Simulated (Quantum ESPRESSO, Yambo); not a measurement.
# Quasiparticle gap of SnS2 (P-3m1) in Yambo, part 3 of 3

How does a plane-wave GW calculation on SnS2 (P-3m1) run from the first input to the gap?

Quantum ESPRESSO 7.5 and Yambo 5.3.0; PBE and many-body steps on it, plane waves. Known limits of the many-body steps: not at the basis limit; no spin-orbit coupling.

So far. Step 3 (Bands along the symmetry lines): The gap is 1.368 eV, −0.076 eV from the run before at this level. Step 4 (Empty states on the mesh, 6×6×4 mesh, 117 bands): On this mesh the gap is 1.444 eV.

### Step 6. Screening and self-energy, 6×6×4 mesh, 117 bands, screening to 149.7 eV

Now the one-shot GW correction: screening in the RPA, then the self-energy of the levels asked for.

This step: G0W0 on PBE, plane waves, norm-conserving pseudopotentials.

The input, gw1.in:

```
HF_and_locXC
gw0
dyson
ppa
em1d
rim_cut
RandQpts= 1000000
RandGvec= 1 RL
EXXRLvcs= 84 Ry
VXCRLvcs= 336 Ry
Chimod= "HARTREE"
% BndsRnXp
 1 | 117 |
%
NGsBlkXp= 11 Ry
% LongDrXp
 1 | 1 | 1 |
%
% GbndRnge
 1 | 117 |
%
DysSolver= "n"
ExtendOut
PPAPntXp= 27.21138 eV
% QPkrange
 1 | 1 | 16 | 19 |
 11 | 11 | 16 | 19 |
%
```

Started as:

```bash
OMP_NUM_THREADS=1 mpirun -n 4 yambo -F gw1.in -J gw1 -C gw1 > gw1.log
```

Output:

```text
 Yambo, version 5.3.0

 [02] CORE Variables Setup
 =========================

  [... cell, symmetries and grids as in the set-up ...]

  [02.05] Energies & Occupations
  ==============================

  [X] === General ===
  [X] Electronic Temperature                        :  0.000000  0.000000 [eV K]
  [X] Bosonic    Temperature                        :  0.000000  0.000000 [eV K]
  [X] Finite Temperature mode                       : no
  [X] El. density                                   :  0.50124E+24 [cm-3]
  [X] Fermi Level                                   :  7.443394 [eV]

  [X] === Gaps and Widths ===
  [X] Conduction Band Min                           :  1.444298 [eV]
  [X] Valence Band Max                              :  0.000000 [eV]
  [X] Filled Bands                                  :  17
  [X] Empty Bands                                   :   18  117
  [X] Direct Gap                                    :  1.885129 [eV]
  [X] Direct Gap localized at k                     :  11
  [X] Indirect Gap                                  :  1.444298 [eV]
  [X] Indirect Gap between kpts                     :   1  11
  [X] Last valence band width                       :  1.427714 [eV]
  [X] 1st conduction band width                     :  1.684421 [eV]

 [03] Transferred momenta grid and indexing
 ==========================================

 IBZ Q-points                                      :  24
 BZ  Q-points                                      :  144

 K/Q-points units:
 rlu = crystal or reduced units; cc = cartesian coordinates; iku = interal k-units

 Q [ 1]         [rlu]:  0.000000  0.000000  0.000000
 Q [ 2]         [rlu]:  0.000000  0.000000  0.250000
 Q [ 3]         [rlu]:  0.000000  0.000000 -0.500000
 Q [ 4]         [rlu]:  0.35732E-16  0.16667       0.0000
 Q [ 5]         [rlu]:  0.35732E-16  0.16667      0.25000
 Q [ 6]         [rlu]:  0.35732E-16  0.16667     -0.50000
 Q [ 7]         [rlu]:  0.71465E-16  0.33333       0.0000
 Q [ 8]         [rlu]:  0.71465E-16  0.33333      0.25000
 Q [ 9]         [rlu]:  0.71465E-16  0.33333     -0.50000
 Q [10]         [rlu]: -0.10720E-15 -0.50000       0.0000
     [... 12 further rows ...]
 Q [23]         [rlu]:  0.71465E-16  0.33333     -0.25000
 Q [24]         [rlu]: -0.166667  0.500000 -0.250000

 [04] Coloumb potential Random Integration (RIM)
 ===============================================

  [04.01] RIM initialization
  ==========================

  * Diagonal components only detected *

  8 x (sBL volume)        :  0.030105 [a.u.]
  sBZ random points       :  1000000
  Points outside the sBZ  :   7994252
  RL volume               :  0.541887 [a.u.]
  Integrated volume       :  0.542276 [a.u.]

  [04.02] RIM integrals
  =====================

  Gamma point sphere radius             :  0.056428 [a.u.]
  Points outside the sphere             :   799564
  [Int_sBZ(q=0) 1/q^2]*(Vol_sBZ)^(-1/3) =:  7.694904
                                 should be <:  7.795600

  Summary of Coulomb integrals for non-metallic bands |Q|[au] RIM/Bare

  Q [1] 0.100000E-4 0.987083 * Q [2] 0.141044 0.996025
  Q [4] 0.175521 1.084584 * Q [5] 0.225169 1.046747
  Q [22] 0.225169 1.045646 * Q [3] 0.282088 1.005469
  Q [13] 0.304012 1.029769 * Q [6] 0.332237 1.012107
  Q [14] 0.335137 1.022835 * Q [7] 0.351043 1.022292
  Q [8] 0.378318 1.018179 * Q [23] 0.378318 1.017783
  Q [15] 0.414725 1.011363 * Q [9] 0.450339 1.010272
  Q [16] 0.464386 1.013168 * Q [24] 0.485333 1.011276
  Q [17] 0.485333 1.011661 * Q [10] 0.526564 1.010041
  Q [18] 0.543349 1.008046 * Q [11] 0.545127 1.009157
  Q [12] 0.597364 1.006694 * Q [19] 0.608024 1.008026
  Q [20] 0.624169 1.007494 * Q [21] 0.670274 1.005910

 [05] Dipoles
 ============

  [05.01] Setup: observables and procedures
  =========================================

  [WARNING] [x,Vnl] slows the Dipoles computation. To neglect it rename the ns.kb_pp file

 [06] Dynamic Dielectric Matrix (PPA)
 ====================================

 [WR./gw1//ndb.pp]---------------------------------------------------------------
  Brillouin Zone Q/K grids (IBZ/BZ)                :   24  144   24  144
  RL vectors                                       :   7307 [WF]
  Coulomb cutoff potential                         : none
  Electronic Temperature                           :  0.000000 [K]
  Bosonic    Temperature                           :  0.000000 [K]
  PPA    diel. fun.  energies                      : Perdew, Burke & Ernzerhof(X)+Perdew, Burke & Ernzerhof(C)
  wavefunctions                                    : Perdew, Burke & Ernzerhof(X)+Perdew, Burke & Ernzerhof(C)
  Global Gauge                                     : length
  X matrix size                                    :  299
  X band range                                     :    1  117
  X e/h energy range                               : -1.000000 -1.000000 [eV]
  X Time ordering                                  : R
  X Hxc Kernel                                     : HARTREE
  X Drude frequency                                :  0.000000  0.000000
  X poles                                          :  100.0000 [o/o]
  RL vectors in the sum                            :   7307
  [r,Vnl] included                                 : yes
  Field direction                                  :  0.577350E-5  0.577350E-5  0.577350E-5
  BZ energy Double Grid                            : no
  BZ energy DbGd points                            : 0
  BZ Q point size factor                           : -1.000000
  X Optical Averaged directions                    : none

 [07] Local Exchange-Correlation + Non-Local Fock
 ================================================

 [VXC] Plane waves :   47651
 [EXS] Plane waves :   5943

 QP @ state[ 1 ] K range:  1  1
 QP @ state[ 1 ] b range:  16  19
 QP @ state[ 2 ] K range:  11  11
 QP @ state[ 2 ] b range:  16  19

 [xc] Functional : Perdew, Burke & Ernzerhof(X)+Perdew, Burke & Ernzerhof(C)
 [xc] LIBXC used to calculate xc functional
  PP Number of Atomic Species                      :  2
  NLCC RL compoments                               :   47651
  PP Number of Atomic Species                      :  2
  NLCC RL compoments                               :   47651

 [xc] E_xc :  -22.37848 [Ha]
      E_xc :  -44.75696 [Ry]

  Local XC kind (lXC) : Perdew, Burke & Ernzerhof(X)+Perdew, Burke & Ernzerhof(C)
  Non-Local XC kind (nlXC) : Hartree-Fock

  Corrections @ K [1] :  [eV]
 <16|nlXC|16> = -16.09744  0.11324E-17 <16|lXC|16> = -13.60592  0.11801E-16
 <17|nlXC|17> = -16.23912  0.15899E-17 <17|lXC|17> = -13.49571  0.18882E-15
 <18|nlXC|18> = -9.468547  0.20842E-17 <18|lXC|18> = -13.09490 -0.37763E-15
 <19|nlXC|19> = -6.640830 -0.13535E-17 <19|lXC|19> = -10.95415  0.000000

  Corrections @ K [11] :  [eV]
 <16|nlXC|16> = -15.85714 -0.25102E-17 <16|lXC|16> = -12.94384  0.000000
 <17|nlXC|17> = -16.04098  0.11889E-16 <17|lXC|17> = -13.41889  0.000000
 <18|nlXC|18> = -9.202818  0.17600E-17 <18|lXC|18> = -12.62793 -0.18882E-15
 <19|nlXC|19> = -6.383596  0.90161E-18 <19|lXC|19> = -10.78453  0.000000

 [08] Dyson equation: Newton solver
 ==================================

  [08.01] G0W0 (W PPA)
  ====================

  [  GW  ] Bands range     :    1  117
  [GW/PPA] G damping       :  0.100000 [eV]

  QP @ state[ 1 ] K range:  1  1
  QP @ state[ 1 ] b range:  16  19
  QP @ state[ 2 ] K range:  11  11
  QP @ state[ 2 ] b range:  16  19

   Sc/G bands                                       :    1  117
   Sc/G damping                                     :  0.100000 ev
   Sc bands terminator                              : no
   Sx RL components                                 :   5943

   QP @ state[ 1 ] K range                          :  1  1
   QP @ state[ 1 ] b range                          :  16  19
   QP @ state[ 2 ] K range                          :  11  11
   QP @ state[ 2 ] b range                          :  16  19
   GF energies kind                                 : Perdew, Burke & Ernzerhof(X)+Perdew, Burke & Ernzerhof(C)
   GF WF`s kind                                     : Perdew, Burke & Ernzerhof(X)+Perdew, Burke & Ernzerhof(C)
   Xs energies kind                                 : Perdew, Burke & Ernzerhof(X)+Perdew, Burke & Ernzerhof(C)
   Xs WF`s kind                                     : Perdew, Burke & Ernzerhof(X)+Perdew, Burke & Ernzerhof(C)

 [11] Game Over & Game summary
```

Numbers from this step:

| Property | Result |
| --- | --- |
| G0W0 gap on the points computed | 2.401 eV |
| starting gap on the mesh | 1.444 eV |
| k of the valence top | 0, 0, 0 |
| k of the conduction bottom | 0, -0.5, 0.25 |
| least direct G0W0 gap on the computed points | 2.812 eV |
| Z at the valence top | 0.7710 |
| Z at the conduction bottom | 0.7977 |

The gap on the mesh goes from 1.44 eV to 2.40 eV, a correction of +0.96 eV.

Limits: finite bands, cutoff and mesh; no spin-orbit coupling. v1 is the top filled band, c1 the lowest empty one. Levels before and after the correction, in eV, zero at the valence-band top of each column:

```tsv
	conduction bottom	valence top
Kohn-Sham	1.44	0.00
G0W0	2.40	0.00
```

```tsv
	level	energy (eV)
Kohn-Sham	Γ v2	-0.317
Kohn-Sham	Γ v1	0.000
Kohn-Sham	Γ c1	1.920
Kohn-Sham	Γ c2	3.729
Kohn-Sham	(0 -0.5 0.25) v2	-0.722
Kohn-Sham	(0 -0.5 0.25) v1	-0.441
Kohn-Sham	(0 -0.5 0.25) c1	1.444
Kohn-Sham	(0 -0.5 0.25) c2	4.586
G0W0	Γ v2	-0.241
G0W0	Γ v1	0.000
G0W0	Γ c1	2.897
G0W0	Γ c2	4.641
G0W0	(0 -0.5 0.25) v2	-0.765
G0W0	(0 -0.5 0.25) v1	-0.410
G0W0	(0 -0.5 0.25) c1	2.401
G0W0	(0 -0.5 0.25) c2	5.482
```

### Step 7. Where the time went

Times are wall times on the hardware named with each run, good to a factor of about two.

```tsv
step	time	memory (GiB)
ground state	17 s	0.34
bands along the symmetry lines	14 s	0.26
empty states on the mesh	39 s	0.44
```

### Step 8. What came out

- PBE gap: 1.37 eV, indirect
- G0W0 gap on the mesh: 2.40 eV
- G0W0 gap over the zone (rigid shift): 2.33 eV
- GW settings: 6×6×4 mesh, 117 bands, screening to 149.7 eV, Godby-Needs plasmon pole
- known limits: not at the basis limit; no spin-orbit coupling

**Reading.** G0W0 moves the gap on the mesh from 1.44 eV to 2.40 eV (+0.96 eV), with Z of 0.77 and 0.80 at the edges. The mesh misses the band edges by 0.08 eV in all; a rigid shift gives 2.33 eV for the zone. Only 2 of the mesh's irreducible points were corrected, so a valley elsewhere could overtake. The dearest step here is «screening and self-energy». Bands and cutoff are finite, so the gap is not at the basis limit. The miss can reach some tenths of an eV and take either sign; the mesh is an error of its own. In the G0W0 run levels were corrected at 2 k points alone, so a gap called «on the mesh» is the least over those, and an edge elsewhere would be missed. A denser mesh or path gives a starting gap of 1.37 eV: the GW mesh misses a band edge, so its gaps are not the fundamental one. The many-body steps are scalar-relativistic: spin-orbit coupling is not in them.

[Paths, hosts, dates, memory and timing lines, banners, echoed tables and standing remarks are left out of the program output.]

[Logs are printed without paths, hosts, clocks, repeated set-up lines and the standing remarks that a program may print on its own settings, such as how far it seeks lower states.]

[Runs of the session that timed out or met a known fault of the program may be left out.]

[Hosts, paths, dates, database ids (printed as entryN), source tags and the programs' standing remarks are cut or masked in the printed files.]
